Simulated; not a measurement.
## MgB2C2 (Pnnm):H_C (+1), local modes and isotope shifts

Which modes are local to H_C in MgB2C2 (Pnnm), and how do they shift with mass?

Method: plane-wave PAW DFT, PBEsol; finite-displacement force constants among the atoms nearest to a defect, the others at rest; PAW set soft_1.

### Step 1. Set-up

The cell holds 60 atoms: 12 Mg, 24 B, 23 C and 1 H. Cell: a = 8.528 Å, b = 8.528 Å, c = 8.298 Å, α = 90.0°, β = 90.0°, γ = 65.6°. It derives from MgB2C2 (space group Pnnm). Nearest the centre at fractional (0.503, 0.718, 0.500): H34 at 1.55 Å, B28 at 1.61 Å, B49 at 1.79 Å, B29 at 1.79 Å, Mg44 at 2.31 Å, Mg24 at 2.32 Å, Mg22 at 2.38 Å, C59 at 2.69 Å. The cell carries charge +1.

The cell's shortest repeat is 8.3 Å.

### Step 2. Vibrational modes, charge +1

Displacing only the atoms next to the defect is far cheaper than the whole cell and serves for modes that stay there; each atom costs up to six self-consistent solves.

The 6 atoms nearest to the defect's light atom are displaced in turn, the others stay at rest.

The input, phon.qp1/input.yaml:

```yaml
crystal:
  lattice:
    - [4.61713647, 7.17054466, 0.0]
    - [-4.61713647, 7.17054466, 0.0]
    - [0.0, 0.0, 8.29776874]
  atoms:
    - { symbol: Mg, position: [0.0014211971, 0.50114547585, 0.16540359404] }
    - { symbol: Mg, position: [0.49776059681, 0.00415213844, 0.16552562246] }
    - { symbol: Mg, position: [-0.0101947164, 0.00333512527, -0.00062314077] }
    - { symbol: Mg, position: [0.50492412514, 0.4936074397, -0.00062441887] }
    - { symbol: B, position: [0.30566321341, 0.4272651465, 0.16604878797] }
    - { symbol: B, position: [0.80159627909, 0.92254560475, 0.16597556466] }
    - { symbol: B, position: [0.1897270969, 0.07413818366, 0.16517714877] }
    - { symbol: B, position: [0.69717214694, 0.57397697486, 0.16512935078] }
    - { symbol: B, position: [0.41896992057, 0.80721043376, -0.00062000317] }
    - { symbol: B, position: [0.92572481742, 0.30508167658, -0.00062293374] }
    - { symbol: B, position: [0.07417034814, 0.69685163206, -0.00062322586] }
    - { symbol: B, position: [0.57452758271, 0.19492782339, -0.00062160843] }
    - { symbol: C, position: [0.00109590344, 0.21814024993, 0.16722941419] }
    - { symbol: C, position: [0.50506975255, 0.71250673798, 0.1643803089] }
    - { symbol: C, position: [0.49853293392, 0.28336663874, 0.16591498373] }
    - { symbol: C, position: [0.99614978207, 0.78373429991, 0.1657564033] }
    - { symbol: C, position: [0.21802074771, 0.50335795571, -0.00062290415] }
    - { symbol: C, position: [0.71331690878, -0.000985192, -0.000621705] }
    - { symbol: C, position: [0.27798082283, 0.99449909791, -0.0006210058] }
    - { symbol: C, position: [0.78472838154, 0.49617851599, -0.00062438831] }
    - { symbol: Mg, position: [0.00624196596, 0.49712183264, 0.49937604853] }
    - { symbol: Mg, position: [0.49603612133, -0.00017635537, 0.49938046159] }
    - { symbol: Mg, position: [-0.01214157219, 0.00295168505, 0.33236478332] }
    - { symbol: Mg, position: [0.50674657507, 0.49687364168, 0.33517836583] }
    - { symbol: B, position: [0.30619210418, 0.42829438852, 0.49937554746] }
    - { symbol: B, position: [0.79986643518, 0.92117316079, 0.49937702923] }
    - { symbol: B, position: [0.1868260703, 0.07194724062, 0.49937493306] }
    - { symbol: B, position: [0.70428379341, 0.59164542091, 0.49937226681] }
    - { symbol: B, position: [0.40564246025, 0.80822137637, 0.31054575477] }
    - { symbol: B, position: [0.92120159135, 0.30725534441, 0.33314388934] }
    - { symbol: B, position: [0.0735017707, 0.69645338316, 0.33287910457] }
    - { symbol: B, position: [0.57388719532, 0.19447739601, 0.33294864738] }
    - { symbol: C, position: [0.00264879251, 0.21930077001, 0.4993765093] }
    - { symbol: H, position: [0.66925196558, 0.7490729623, 0.49938164255] }
    - { symbol: C, position: [0.49729067689, 0.28171720187, 0.4993771013] }
    - { symbol: C, position: [0.9956466977, 0.78315966522, 0.49937600612] }
    - { symbol: C, position: [0.21820547687, 0.50461821879, 0.33254981327] }
    - { symbol: C, position: [0.7133889877, 0.00065287965, 0.33244669265] }
    - { symbol: C, position: [0.27845394095, 0.99096840819, 0.33440239821] }
    - { symbol: C, position: [0.7790406298, 0.49893727947, 0.33282984879] }
    - { symbol: Mg, position: [0.00142470162, 0.50113997406, 0.83334786406] }
    - { symbol: Mg, position: [0.4977582613, 0.00417157648, 0.8332405079] }
    - { symbol: Mg, position: [-0.01214046219, 0.00295084452, 0.66638581447] }
    - { symbol: Mg, position: [0.50672217223, 0.49689682481, 0.66356738649] }
    - { symbol: B, position: [0.30566535267, 0.42726527459, 0.83270518594] }
    - { symbol: B, position: [0.8015979934, 0.92254838091, 0.83277982189] }
    - { symbol: B, position: [0.18972347738, 0.07414687465, 0.83358379844] }
    - { symbol: B, position: [0.69717197563, 0.57397388074, 0.83362266973] }
    - { symbol: B, position: [0.40562867543, 0.80824837121, 0.68824436034] }
    - { symbol: B, position: [0.92119750256, 0.30725536291, 0.66560794879] }
    - { symbol: B, position: [0.07350113305, 0.69645456009, 0.66587397052] }
    - { symbol: B, position: [0.5738902933, 0.19448263906, 0.66580572277] }
    - { symbol: C, position: [0.00109005474, 0.21814227192, 0.83152220109] }
    - { symbol: C, position: [0.50507311822, 0.71250795732, 0.83437704549] }
    - { symbol: C, position: [0.49853460728, 0.28337128327, 0.83283987413] }
    - { symbol: C, position: [0.99615125679, 0.78373585799, 0.83299770908] }
    - { symbol: C, position: [0.21820554339, 0.50461941826, 0.66620325672] }
    - { symbol: C, position: [0.71339142386, 0.00065613764, 0.6663089109] }
    - { symbol: C, position: [0.27845055951, 0.99098233466, 0.6643572658] }
    - { symbol: C, position: [0.77903290272, 0.498937715, 0.66591903661] }
  host:
    repeats: [1, 1, 3]
    atoms:
      - { symbol: Mg, position: [0.0, 0.5, 0.5] }
      - { symbol: Mg, position: [0.5, 0.0, 0.5] }
      # ... 18 more atoms of the perfect host
total_charge: 1
basis:
  ecutwfc: 420
  xc_grid: 2
hamiltonian:
  xc: pbesol
  pseudopotentials: { kind: paw, paw: { folder: soft_1 }, xc_functional: pbe }
kpoints:
  mp_grid: { grid: [1, 1, 1] }
scf:
  occupations: { method: fermi_dirac, width: 0.01 }
  max_iter: 80
output: {}
checkpoint:
  read: "../qp1.relax_smeared.run"
  write: "../phon.qp1.run"
  compress: false
  write_wavefunctions: false
  write_every: 100000
phonons:
  supercell: [1, 1, 1]
  displaced_sites: [21, 25, 27, 33, 39, 59]
```

Launch:

```bash
$ dft run input.yaml --threads 4 --pin off --max-ram 7536MiB --backend cpu --events-out ev --progress --plain --runs-dir out
```

Numbers of over 12 decimals in the logs are rounded to 6 here.

What it wrote:

```text
[... repeated set-up lines and file paths are left out, and long positions are rounded to six places ...]
Engine: dft, aarch64-unknown-linux-gnu
Pseudopotentials: kind: paw
Pseudopotential: Mg, paw, valence charge 10, recommended cutoff 420 eV (normal), soft_1/Mg.paw
Pseudopotential: B, paw, valence charge 3, recommended cutoff 420 eV (normal), soft_1/B.paw
Pseudopotential: C, paw, valence charge 4, recommended cutoff 420 eV (normal), soft_1/C.paw
Pseudopotential: H, paw, valence charge 1, recommended cutoff 420 eV (normal), soft_1/H.paw
Functional definition: PBEsol
  exchange = pbesol_x
  correlation = pbesol_c
Crystal: 60 atoms, lattice volume = 549.435 Å³
Basis set: ecut = 420 eV, 10723 PW (Γ), exchange–correlation on 120×120×120 points (8 copies of the dense FFT grid, shifted against one another)
Bands: 202, of which v1, the nominal top of the filled ones, is band 142 counted from 1 (141 counted from 0)
Symmetry: 1 space group operations
k-points: 1
Non-local potential: Mg, projectors of the file, l = 0: 3, l = 1: 2, l = 2: 1
Non-local potential: B, projectors of the file, l = 0: 2, l = 1: 2, l = 2: 1
Non-local potential: C, projectors of the file, l = 0: 2, l = 1: 2, l = 2: 1
Non-local potential: H, projectors of the file, l = 0: 2, l = 1: 1
PAW form: soft (Blöchl's): semilocal exchange-correlation on the pseudo side does not see the compensation charge
PAW frozen core: Mg, regenerated for the run's functional, and the local potential with it (the file was generated under x = pbe(κ = 0.804, μ = 0.219515), c = pbe(β = 0.066725))
PAW frozen core: B, regenerated for the run's functional, and the local potential with it (the file was generated under x = pbe(κ = 0.804, μ = 0.219515), c = pbe(β = 0.066725))
PAW frozen core: C, regenerated for the run's functional, and the local potential with it (the file was generated under x = pbe(κ = 0.804, μ = 0.219515), c = pbe(β = 0.066725))
PAW one-centre angular grid: Mg, 110 points (default); XC on 64 Gauss nodes
PAW one-centre angular grid: B, 110 points (default); XC on 64 Gauss nodes
PAW one-centre angular grid: C, 110 points (default); XC on 64 Gauss nodes
PAW one-centre angular grid: H, 110 points (default); XC on 64 Gauss nodes
Initial density: read from a saved state, or passed on in memory by an earlier SCF of this step, an earlier step, the calling program or the single point that the run made first
Initial wavefunctions: those read from a saved state, or passed on in memory by an earlier step or the calling program
Functional: x = pbesol(κ = 0.804, μ = 0.123457), c = pbesol(β = 0.046)
iter 1 solved again at ethr=1.03e-11 eV; its pass at ethr=3.10e-3 eV (dr2=2.94e-8 eV) is discarded
SCF iter   1: F=—  HF=-32313.187537 eV  |F-HF|=—  |Δ(HF+E_count)|=         —  Δρ=2.42e-6  dr2=2.93e-8  ethr=1.03e-11  ⟨swp⟩=2.0  Hψ=566  notcnv=0
preconditioner: auto → Resta (q_TF=auto, 2.444 Å⁻¹)  ε∞=4.2  [insulator: Δε(μ)=1.723 eV  Ē_g=12.062 eV  σ=0.010 eV  W_gap=1.00  n_scr=148 (ndim 8)  ℏωp=21.7 eV  f_vac=0.002  D(μ)=0.00/eV (n_scr^D=0)  ε∞_Penn≈4.2]
SCF iter   2: F=—  HF=-32313.187537 eV  |F-HF|=—  |Δ(HF+E_count)|=  9.06e-10  Δρ=1.41e-6  dr2=9.25e-9  ethr=1.03e-11  ⟨swp⟩=1.0  Hψ=202  notcnv=0
SCF iter   3: F=—  HF=-32313.187537 eV  |F-HF|=—  |Δ(HF+E_count)|=  6.11e-10  Δρ=3.67e-7  dr2=1.22e-9  ethr=3.26e-12  ⟨swp⟩=2.0  Hψ=330  notcnv=0
SCF iter   4: F=-32313.187537 eV  HF=-32313.187537 eV  |F-HF|=2.91e-11  |Δ(HF+E_count)|=  8.00e-11  Δρ=9.21e-8  dr2=4.76e-11  ethr=1.00e-12  ⟨swp⟩=3.0  Hψ=720  notcnv=0
SCF 1 converged in 4 iterations: F = -32313.187537 eV  dr2 = 4.76e-11
[...]
SCF 2 converged in 8 iterations: F = -32313.187520 eV  dr2 = 9.96e-13
[...]
SCF 3 converged in 5 iterations: F = -32313.187522 eV  dr2 = 1.30e-12
[...]
SCF 4 converged in 7 iterations: F = -32313.187506 eV  dr2 = 4.49e-12
[...]
SCF 5 converged in 5 iterations: F = -32313.187513 eV  dr2 = 1.32e-12
[...]
SCF 6 converged in 7 iterations: F = -32313.187504 eV  dr2 = 5.64e-12
[...]
SCF 7 converged in 5 iterations: F = -32313.187503 eV  dr2 = 1.63e-12
[...]
SCF 8 converged in 8 iterations: F = -32313.187501 eV  dr2 = 5.45e-13
[...]
SCF 9 converged in 5 iterations: F = -32313.187504 eV  dr2 = 1.20e-12
[...]
SCF 10 converged in 7 iterations: F = -32313.187511 eV  dr2 = 5.37e-12
[...]
SCF 11 converged in 5 iterations: F = -32313.187509 eV  dr2 = 1.16e-12
[...]
SCF 12 converged in 7 iterations: F = -32313.187529 eV  dr2 = 1.48e-12
[...]
SCF 13 converged in 5 iterations: F = -32313.187530 eV  dr2 = 1.18e-12
[...]
SCF 14 converged in 8 iterations: F = -32313.187466 eV  dr2 = 1.20e-12
[...]
SCF 33 converged in 5 iterations: F = -32313.187445 eV  dr2 = 1.26e-12
[...]
SCF 34 converged in 8 iterations: F = -32313.187485 eV  dr2 = 5.82e-13
[...]
SCF 35 converged in 5 iterations: F = -32313.187496 eV  dr2 = 1.23e-12
[...]
SCF 36 converged in 8 iterations: F = -32313.187435 eV  dr2 = 8.96e-13
[...]
SCF 37 converged in 5 iterations: F = -32313.187435 eV  dr2 = 1.40e-12
SCF converged after 4 iterations
Free energy (F): -32313.187537 eV
Harris-Foulkes:  -32313.187537 eV  (|F-HF|=2.91e-11)
Internal energy: -32313.187537 eV  (E = F + TS)
E sigma→0 (E₀):  -32313.187537 eV
Fermi energy:    8.471374 eV
--- Per-component energies (eV) ---
  E_band       = -3701.432699
  E_kinetic    = 4061.331439
  E_local      = -23598.740963  (includes V_loc(G=0)·N_el)
  E_nonlocal   = 3075.581795
  E_hartree    = 8087.484460
  E_xc         = -2187.059950
  E_vxc        = -2681.703359  (∫ρ·V_xc dr)
  E_paw        = -7480.270713  (= ΣΔE_a)
  E_vpaw       = -732.868798  (= ΣTr[D̂ρ^β])
  E_aug_tail   = -0.002063  (compensation charges beyond the density's cutoff)
  E_ewald      = -14273.056262
  E_core_change = 1.544721  (= ΣΔE_core)
  E_smearing   = -0.000000  (= −TS)
  E_closure    = -0.000000  (closes the sum)
  E_deformation_potential = 16.415575  (in the stress; not in F)
  Σ components = -32313.187537   (vs F -32313.187537, Δ=0.00e0)
--- Forces (eV/Å), atoms counted from 1 ---
  atom   1  Mg     0.00036073    -0.00030664     0.00011470
  atom   2  Mg    -0.00061069    -0.00039888    -0.00001584
  [... 19 atoms left out ...]
  atom  22  Mg    -0.00052266    -0.00154753     0.00010281
  [... 1 atom left out ...]
  atom  24  Mg    -0.00018308     0.00035206     0.00149678
  [... 3 atoms left out ...]
  atom  28  B     -0.00180286    -0.00076155     0.00036596
  atom  29  B      0.00006365     0.00076240    -0.00188294
  [... 4 atoms left out ...]
  atom  34  H     -0.00070040     0.00042673    -0.00016242
  [... 4 atoms left out ...]
  atom  39  C      0.00037058    -0.00144962     0.00077254
  [... 4 atoms left out ...]
  atom  44  Mg     0.00009673     0.00050349    -0.00141963
  [... 4 atoms left out ...]
  atom  49  B      0.00062968     0.00044475     0.00005626
  [... 9 atoms left out ...]
  atom  59  C      0.00000358    -0.00134499    -0.00068651
  atom  60  C      0.00111457    -0.00153271     0.00141919
  max |Σ_I F_I| component: 4.47e-6 eV/Å
--- Band table (eV) ---
  k-point 0: bands = ["-67.0464", "-66.9471", "-66.9433", "-66.8270", [... 194 left out ...] "16.7568", "16.8912", "16.9024", "16.9564"]
--- Phonons: 36 displaced members + reference (amplitude 0.0025 Å, Σ member SCF iterations 230) ---
  symmetry images taken by strict's conditions (phonons.symmetry_images: auto; settled by no image being taken that strict refuses)
  force constants formed among 6 of 60 sites (Mg 21, B 25, B 27, H 33, C 39, C 59); the other 54 at rest. The modes move the named sites alone.
  the frequencies, the zero-point energy and the sums are of the block with the acoustic sum rule laid on its rows. Row sums over every site: 2.2e-4 eV/Å² at the most
  transpose residual: 1.2e-4 eV/Å²
  largest component of a force at the reference: 2.3e-3 eV/Å on a named site, 2.1e-3 eV/Å on a site at rest
  frequencies among the named sites at Γ of the cell (cm⁻¹): 179.64 326.00 341.87 384.41 469.62 513.65 549.52 556.36 572.74 756.11 785.50 884.63 891.16 904.45 933.62 980.31 1078.36 2228.08
  unstable modes among the named sites: 0
  frequencies as built, with no sum rule (cm⁻¹): 179.64 326.00 341.87 384.41 469.62 513.66 549.52 556.36 572.74 756.12 785.49 884.63 891.16 904.45 933.62 980.31 1078.36 2228.09
  zero-point energy: 0.826728 eV/cell   skipped modes (ω ≤ 0): 0
  not written: the harmonic force-constant file, the file of eigenvectors (these modes' are written with the force constants), the density of states and the dispersion, which are of every site
```

The job ended after 66 s (4 threads of Arm Neoverse V2, shared host; peak memory 0.7 GiB; 4 min of CPU time).

In the SCF lines HF is the Harris–Foulkes energy and dr2 the Hartree energy of the density residual, in eV; the loop may stop once dr2 is under the threshold and the program's other checks hold. Hψ counts applications of the Hamiltonian.

Frequencies (cm⁻¹): 180, 326, 342, 384, 470, 514, 550, 556, 573, 756, 786, 885, 891, 904, 934, 980, 1078, 2228.

The highest modes, neighbours within 0.3 cm⁻¹ together, with the atoms that hold the largest share of the mass-weighted motion:

```csv
mode (cm⁻¹),modes,mostly on,share
2228,1,H34,0.94
1078,1,B28 and 2 C,0.99
980,1,2 C atoms,0.82
934,1,2 C atoms,0.85
904,1,B26,0.99
891,1,B26,0.98
885,1,2 C atoms,0.69
786,1,H34,0.48
756,1,H34,0.56
573,1,B26,0.66
556,1,2 B atoms,0.50
550,1,B28 and 2 C,0.90
```

Displacements in the mode at 2228 cm⁻¹, the longest set to 1:

```csv
atom,x,y,z
H34,-0.76,0.65,0.00
B28,0.06,-0.05,0.00
```

The same force constants with one atom's mass changed (harmonic; one of equivalent atoms and modes; a selection: the three modes with most weight on each atom were tried, and rows pass where the shift fits the atom's share). 0.113 u is the muon, whose zero-point motion makes the harmonic value poor.

```csv
atom,mass (u),new mass (u),mode (cm⁻¹),with the new mass (cm⁻¹),old over new
B28,10.810,10.013,1078,1100,0.981
B28,10.810,10.013,514,528,0.973
B28,10.810,10.013,384,391,0.983
H34,1.008,0.113,2228,6478,0.344
H34,1.008,2.014,2228,1626,1.371
H34,1.008,3.016,2228,1373,1.623
Mg22,24.305,25.983,342,331,1.034
Mg22,24.305,25.983,326,316,1.033
Mg22,24.305,25.983,180,174,1.033
```

### Step 3. Outcome

```yaml
atoms_displaced: 6
highest_modes: 2228, 1078, 980, 934 cm⁻¹
highest_mode_lies_on: H34, share 0.94
```

**Reading.** The highest mode among the displaced atoms lies at 2228 cm⁻¹, with a share of 0.94 on H34. More than 3 % above the host's highest zone-centre mode (1251 cm⁻¹, from a linear-response run of the host's unit cell, which may be at another functional or a lower cutoff, so it is good to some per cent) lie 2228 cm⁻¹ (H34). A mode above the host's spectrum can't spread into the crystal, and holding atoms can only lower the highest mode, so that one is local unless the host has higher modes off the zone centre. In the relaxed cell the nearest neighbours of H34 are B28 at 1.25 Å, Mg22 at 2.03 Å and B26 at 2.18 Å. Deuterium moves the 2228 cm⁻¹ mode to 1626 cm⁻¹, a ratio of 1.371 against √2 = 1.414 for a hydrogen on a fixed wall. These values are harmonic: anharmonicity lowers a free stretch of hydrogen by some per cent, and for hydrogen in a short hydrogen bond or a bridge it is much larger. Limits: harmonic modes at zero temperature, the far atoms held, one cell of 60 atoms sampled at the zone centre, and PBEsol's own bond lengths, which move frequencies by a few per cent.

[Logs are printed without paths, hosts, clocks, repeated set-up lines and the standing remarks that a program may print on its own settings, such as how far it seeks lower states.]

[Hosts, paths, dates, database ids (printed as entryN), source tags and the programs' standing remarks are cut or masked in the printed files.]

[For some hosts the program warned that the k-mesh of the response run may be too coarse for force constants and the static dielectric constant; such warnings are not shown here.]
